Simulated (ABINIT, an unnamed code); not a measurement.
# MgO (P6_3/mmc): Bethe-Salpeter spectra with ABINIT, part 3 of 3

Aim: the absorption spectrum of MgO (P6_3/mmc) with electron-hole interaction, and what each part of the kernel does.

ABINIT 10.8.3 and the unnamed code; LDA and many-body steps on it, plane waves. Known limits of the many-body steps: not at the basis limit; coarse k mesh; bindings not settled in the k mesh.

So far. Step 12 (Empty states on the mesh, 6×6×6 mesh, 32 bands): On this mesh the gap is 3.593 eV.

**13. Denser, shifted k mesh (6×6×6)**

This step: Bethe-Salpeter equation on LDA with a scissors shift, plane waves, norm-conserving pseudopotentials.

File run.abi:

```
acell 3*1.0 Angstrom
rprim 
  3.486377862706 0.000000000024 0.000000000000
  -1.743188931373 3.019291796283 0.000000000000
  0.000000000000 0.000000000000 4.178041220000
ntypat 2
znucl 12 8
natom 4
typat 1 1 2 2
xred 
  0.666666666667 0.333333333333 0.750000000000
  0.333333333333 0.666666666667 0.250000000000
  0.666666666667 0.333333333333 0.250000000000
  0.333333333333 0.666666666667 0.750000000000
pp_dirpath "pseudos"
pseudos "Mg.upf, O.upf"
ecut 38
ngkpt 6 6 6
nshiftk 1
shiftk 0.11 0.21 0.31
kptopt 3
chksymbreak 0
istwfk *1
occopt 1
irdwfk 1
optdriver 99
bs_calctype 1
mbpt_sciss 2.221 eV
bs_loband 11
nband 18
bs_exchange_term 1
bs_coulomb_term 21
bs_coupling 0
bs_algorithm 2
bs_freq_mesh 0 12 0.1 eV
zcut 0.15 eV
ecuteps 3
ecutwfn 19
inclvkb 2
mdf_epsinf 3.03
irdden 1
bs_haydock_niter 300
bs_haydock_tol -0.02 0
indata_prefix "in"
outdata_prefix "out"
tmpdata_prefix "tmp"
```

Started as:

```console
> OMP_NUM_THREADS=1 mpirun -n 4 abinit run.abi > log
```

Numbers of over 12 decimals in the logs are rounded to 6 here.

The log of the run:

```text
.Version 10.8.3 of ABINIT. v10.8.2 released Aug 2026.

 Symmetries : space group P6_3/m m c (#194); Bravais hP (primitive hexag.)
[... echo of the input left out ...]
== DATASET  1 ==================================================================
-   mpi_nproc: 4, omp_nthreads: 1 (-1 if OMP is not activated)

--- !DatasetInfo
iteration_state: {dtset: 1, }
dimensions: {natom: 4, nkpt: 216, mband: 18, nsppol: 1, nspinor: 1, nspden: 1, mpw: 1192, }
cutoff_energies: {ecut:  19.0, pawecutdg:  -1.0, }
[...]
0.1000   2.1962   0.0007   1.9195   0.0003   2.1655   0.0006
   0.2000   2.1970   0.0015   1.9198   0.0006   2.1661   0.0013
[...]
0.8000   2.2122   0.0062   1.9259   0.0025   2.1793   0.0053
   0.9000   2.2166   0.0071   1.9277   0.0028   2.1831   0.0061

== END DATASET(S) ==============================================================
================================================================================

 -outvars: echo values of variables after computation  --------
           etotal      0.0000000000E+00
            nband          18
             nkpt         216
          spgroup         194
 [... the other variables as echoed above ...]

 Calculation completed.
```

This step gave:

- direct gap of the transition levels: 5.814 eV
- transitions in the window: 2592
- Coulomb term of one mesh cell: 0.6371 eV

The ε₂ has structure finer than the step of the table below, so its rows give means over 0.5 eV, whole bins alone (the curve runs from 0 to 11.9 eV). Peaks (eV: height): BSE 5.80: 3.54, 8.60: 3.08; no electron-hole interaction 10.40: 2.94, 11.00: 3.04; Kohn-Sham, no shift 8.20: 2.96, 8.80: 3.03.

Mean over the three Cartesian directions of q; broadening 0.15 eV; transition window only. Limits: finite bands, cutoff and mesh; exciton not shown settled in the k mesh. ε₂ against photon energy; means over each step:

| photon energy (eV) | BSE | no electron-hole interaction | Kohn-Sham, no shift |
| --- | --- | --- | --- |
| 0.5 | 0.00328 | 0.00154 | 0.00381 |
| 1.0 | 0.00683 | 0.00315 | 0.00801 |
| 1.5 | 0.0109 | 0.00486 | 0.0131 |
| 2.0 | 0.0159 | 0.00681 | 0.0199 |
| 2.5 | 0.0224 | 0.00912 | 0.0307 |
| 3.0 | 0.0320 | 0.0120 | 0.0553 |
| 3.5 | 0.0474 | 0.0157 | 0.177 |
| 4.0 | 0.0773 | 0.0209 | 0.368 |
| 4.5 | 0.168 | 0.0289 | 0.798 |
| 5.0 | 0.748 | 0.0442 | 1.05 |
| 5.5 | 1.64 | 0.108 | 1.30 |
| 6.0 | 2.60 | 0.259 | 1.27 |
| 6.5 | 2.07 | 0.644 | 1.56 |
| 7.0 | 1.70 | 0.913 | 1.79 |
| 7.5 | 1.77 | 1.22 | 2.00 |
| 8.0 | 2.43 | 1.28 | 2.62 |
| 8.5 | 2.81 | 1.39 | 2.79 |
| 9.0 | 2.50 | 1.71 | 2.89 |
| 9.5 | 1.91 | 1.91 | 2.64 |
| 10.0 | 1.78 | 2.27 | 2.39 |
| 10.5 | 1.53 | 2.78 | 1.47 |
| 11.0 | 1.37 | 2.90 | 1.11 |
| 11.5 | 1.03 | 2.74 | 1.06 |

**14. Two recursion steps**

Edit run.abi of step 13 so:

```diff
@@ -17,6 +17,6 @@
 ecut 38
-ngkpt 6 6 6
+ngkpt 3 3 4
 nshiftk 1
-shiftk 0.11 0.21 0.31
-kptopt 3
+shiftk 0 0 0
+kptopt 1
 chksymbreak 0
@@ -28,17 +28,15 @@
 mbpt_sciss 2.221 eV
-bs_loband 11
+bs_loband 12
 nband 18
 bs_exchange_term 1
-bs_coulomb_term 21
+bs_coulomb_term 11
 bs_coupling 0
 bs_algorithm 2
-bs_freq_mesh 0 12 0.1 eV
+bs_freq_mesh 0 9 0.05 eV
 zcut 0.15 eV
-ecuteps 3
+ecuteps 3.6
 ecutwfn 19
 inclvkb 2
-mdf_epsinf 3.03
-irdden 1
-bs_haydock_niter 300
-bs_haydock_tol -0.02 0
+irdscr 1
+bs_haydock_niter 2
 indata_prefix "in"
```

The log of the run:

```text
.Version 10.8.3 of ABINIT. v10.8.2 released Aug 2026.

 Symmetries : space group P6_3/m m c (#194); Bravais hP (primitive hexag.)
[... echo of the input left out ...]
== DATASET  1 ==================================================================
-   mpi_nproc: 4, omp_nthreads: 1 (-1 if OMP is not activated)

--- !DatasetInfo
iteration_state: {dtset: 1, }
dimensions: {natom: 4, nkpt: 9, mband: 18, nsppol: 1, nspinor: 1, nspden: 1, mpw: 1197, }
cutoff_energies: {ecut:  19.0, pawecutdg:  -1.0, }
electrons: {nelect:   3.20000000E+01, charge:   0.00000000E+00, occopt:   1.00000000E+00, tsmear:   1.00000000E-02, }

 Exciton: Calculation of dielectric properties by solving the Bethe-Salpeter equation
 in frequency domain and reciprocal space on a transitions basis set.
 Based on a program developed by L. Reining, V. Olevano, F. Sottile,
 S. Albrecht, and G. Onida. Incorporated in ABINIT by M. Giantomassi.

.Using double precision arithmetic ; gwpc =  8

[... cell and pseudopotentials left out ...]
--------------------------------------------------------------------------------

 ==== K-mesh for the wavefunctions ====
 Number of points in the irreducible wedge :     9
[... list of points left out ...]
 Together with 24 symmetry operations and time-reversal symmetry
 yields    36 points in the full Brillouin Zone.

 ==== Q-mesh for the screening function ====
 Number of points in the irreducible wedge :     9
[... list of points left out ...]
 Together with 24 symmetry operations and time-reversal symmetry
 yields    36 points in the full Brillouin Zone.

 vcoul_init : cutoff-mode = AUXILIARY_FUNCTION
 q-points for optical limit:   1
     1)      0.000010    0.000020    0.000030
 setmesh: FFT mesh size selected  =    15x   15x   24
[...]
q = (  0.908080  0.000000  0.000000) [r.l.u.]
 q = (  0.000000  0.908080  0.000000) [r.l.u.]
 q = (  0.000000  0.000000  1.256585) [r.l.u.]
 q = (  1.048560 -0.524280  0.000000) [r.l.u.]
 q = (  0.000000  0.908080  0.000000) [r.l.u.]
 q = (  0.000000  0.000000  1.256585) [r.l.u.]
 Number of electrons calculated from density =   31.8989; Expected =   32.0000
 average of density, n =  0.107480
 r_s =    1.3048
 omega_plasma =   31.6242 [eV]

. Writing resonant excitonic Hamiltonian on file out_BSR; file size=   0.00 [Gb].
 Writing KS-RPA macroscopic dielectric function without local fields to file: out_RPA_NLF_MDF
 Writing GW-RPA macroscopic dielectric function without local fields to file: out_GW_NLF_MDF
 WARNING: Haydock algorithm did not converge within   2.00E-02 after 2 iterations.
 WARNING: Haydock algorithm did not converge within   2.00E-02 after 2 iterations.
 WARNING: Haydock algorithm did not converge within   2.00E-02 after 2 iterations.
 WARNING: Haydock algorithm did not converge within   2.00E-02 after 2 iterations.
 WARNING: Haydock algorithm did not converge within   2.00E-02 after 2 iterations.
 WARNING: Haydock algorithm did not converge within   2.00E-02 after 2 iterations.
 Writing EXC Macroscopic dielectric function to file: out_EXC_MDF

 Macroscopic dielectric function:
 omega [eV] <KS_RPA_nlf>  <GW_RPA_nlf>  <BSE>
   0.0000   2.2796   0.0000   1.9655   0.0000   0.9158   0.0000
   0.0500   2.2796   0.0005   1.9656   0.0002   0.9154  -0.0024
   0.1000   2.2799   0.0010   1.9657   0.0004   0.9142  -0.0048
[...]
0.4000   2.2850   0.0041   1.9675   0.0015   0.8899  -0.0201
   0.4500   2.2864   0.0046   1.9680   0.0016   0.8829  -0.0228

== END DATASET(S) ==============================================================
================================================================================

 -outvars: echo values of variables after computation  --------
           etotal      0.0000000000E+00
            nband          18
             nkpt           9
          spgroup         194
 [... the other variables as echoed above ...]

 Calculation completed.
```

The run ended normally, though the input holds a fault or crude settings.

The fault put into this input: two recursion steps.

**15. The runs together**

| run | mesh | transitions | broadening (eV) | direct gap (eV) | lowest state (eV) | binding (eV) | mesh cell's term (eV) | tallest peak (eV) | height |
| --- | --- | --- | --- | --- | --- | --- | --- | --- | --- |
| excitons | 3×3×4 | 432 | 0.15 | 5.587 | 4.584 | 1.003 | 1.182 | 8.70 | 5.23 |
| triplet (no exchange term) | 3×3×4 | 432 | 0.15 | 5.587 | 4.546 | 1.041 | 1.182 | - | - |
| beyond Tamm-Dancoff | 3×3×4 | 432 | 0.15 | 5.587 | 4.580 | 1.007 | 1.182 | 8.70 | 5.19 |
| model screening | 3×3×4 | 432 | 0.15 | 5.587 | - | - | 1.158 | 8.80 | 5.55 |
| denser, shifted k mesh (6×6×4) | 6×6×4 | 1728 | 0.15 | 5.939 | - | - | 0.729 | 5.80 | 3.55 |
| denser, shifted k mesh (6×6×6) | 6×6×6 | 2592 | 0.15 | 5.814 | - | - | 0.637 | 5.80 | 3.54 |

**16. Results**

```json
{"excitons": "lowest state 4.584 eV (not settled in the k mesh)", "triplet (no exchange term)": "lowest state 4.546 eV (not settled in the k mesh)", "beyond Tamm-Dancoff": "lowest state 4.580 eV (not settled in the k mesh)", "model screening": "tallest peak 8.8 eV", "denser, shifted k mesh (6×6×4)": "tallest peak 5.8 eV", "denser, shifted k mesh (6×6×6)": "tallest peak 5.8 eV"}
```

What this shows: On the 3×3×4 mesh the lowest exciton lies at 4.584 eV, 1.003 eV below the direct gap; one cell of the mesh carries a screened Coulomb term of 1.18 eV by a cubic estimate, rough for this lattice, so this binding is not shown settled. Triplet (no exchange term), against «excitons (3×3×4)»: the lowest state moves by −0.038 eV (keys changed: bs_exchange_term and bs_freq_mesh). Triplets are dark. Beyond Tamm-Dancoff, against «excitons (3×3×4)»: the lowest state stays within 0.01 eV (keys changed: bs_coupling and bs_freq_mesh). Model screening, against «excitons (3×3×4)»: the tallest peak goes from 8.70 eV to 8.80 eV (keys changed: bs_coulomb_term, bs_algorithm, irdscr, mdf_epsinf, irdden, bs_haydock_niter and bs_haydock_tol). Denser, shifted k mesh (6×6×4), against «model screening (3×3×4)»: the tallest peak goes from 8.80 eV to 5.80 eV (keys changed: ngkpt, shiftk, kptopt and ecuteps). Denser, shifted k mesh (6×6×6), against «denser, shifted k mesh (6×6×4)»: the tallest peak stays (keys changed: ngkpt). For «beyond Tamm-Dancoff» the program prints the energy to 0.01 eV alone, so further digits and smaller shifts mean nothing. A rigid shift treats all transitions alike. In the G0W0 table the openings from the upper filled bands to the empty bands at the same k run from +2.22 to +3.02 eV (median +2.62), where the shift is +2.22 eV, so peaks stand off by such differences. Lines within a few meV of each other can be one level split by numerical noise, or distinct levels. Screening is static and electronic alone, and only transitions inside the band window count. The 3×3×4 mesh is coarse for this cell, which bears on the long-range parts of exchange and screening.

[Paths, hosts, dates, memory and timing lines, banners, echoed tables and standing remarks are left out of the program output.]

[Logs are printed without paths, hosts, clocks, repeated set-up lines and the standing remarks that a program may print on its own settings, such as how far it seeks lower states.]

[Runs of the session that timed out or met a known fault of the program may be left out.]

[Hosts, paths, dates, database ids (printed as entryN), source tags and the programs' standing remarks are cut or masked in the printed files.]

[G0W0 gaps are taken among the corrected bands and points alone; a level outside them can change the order at an edge.]

[Where the unnamed code stands beside ABINIT at settings called matched, ABINIT's density can come from a denser mesh and the files from another edition; pairs whose starting gaps differed by over 0.03 eV were left out, so agreement reads better than it is.]
